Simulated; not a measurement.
## Zr (P6_3/mmc, 2 atoms in the cell): energy less the reference against strain, fitted and tested on a withheld row

System: Zr (P6_3/mmc, 2 atoms in the cell), 2 Zr in the cell. From the study “Zr (P6_3/mmc, 2 atoms in the cell): modes against uniaxial strain along c”.

Method: DFT PBEsol, scalar-relativistic, plane waves, PAW; PAW set soft_1. Settings shared by all rows: cutoff 420 eV, 15×15×8 k-mesh. The PAW files were made for PBE; the program adapts parts of them to the functional of the run, but their partial waves stay those of PBE, an approximation that was not tested in this session. Only the zone centre was solved, so an instability at another wavevector cannot show here.

Stress is positive in compression; energies are extrapolated to zero smearing, and E0 is that at rest; the edges not held and the atoms are relaxed in each cell; all runs use 15×15×8 k points and Methfessel-Paxton smearing of 0.2 eV.

The table, with one value held back:

```tsv
strain (%)	energy less the reference (meV/atom)
-4	15.62
-3	8.69
-2	3.82
-1	0.95
0	0.00
1	0.85
2	3.31
3	7.13
4	?
```

Q: Choose a law, fit it, and give the withheld energy less the reference (strain = 4 %).

**Law.** Counted from rest, the energy starts with the square of the strain, and a cubic term holds the first anharmonic part. In symbols, E = c2 x² + c3 x³, x in %, with energy less the reference in meV/atom.

**Fit.** Least squares on 7 rows gives c2 = 0.87538 and c3 = -0.026319.

```tsv
strain (%)	computed	fit	computed − fit
-4	15.62	15.690	-0.070
-3	8.69	8.589	0.101
-2	3.82	3.712	0.108
-1	0.95	0.902	0.048
1	0.85	0.849	0.001
2	3.31	3.291	0.019
3	7.13	7.168	-0.038
```

The cubic term is negative, so stretching costs less than compression of the same size.

**Prediction.** At strain = 4 % the law predicts 12.322 meV/atom. The computed value is 12.14 meV/atom, 0.182 below the prediction. The row lies beyond the fitted rows, so this is an extrapolation. The miss is 2.7 times the rms residual of the fit, 0.066.

Measured cost of this study's runs, whether or not they are used above (PBEsol, Zr, 2 atoms, k-mesh 15×15×8, cutoff 420 eV), all on 4 threads of Arm Neoverse V1, shared host:

| run | runs | wall time |
| --- | --- | --- |
| cell relaxation | 10 | 5.3 to 17 s each |
| DFPT phonons | 9 | 18 to 26 s each |

[Logs are printed without paths, hosts, clocks, repeated set-up lines and the standing remarks that a program may print on its own settings, such as how far it seeks lower states.]

[Hosts, paths, dates, database ids (printed as entryN), source tags and the programs' standing remarks are cut or masked in the printed files.]
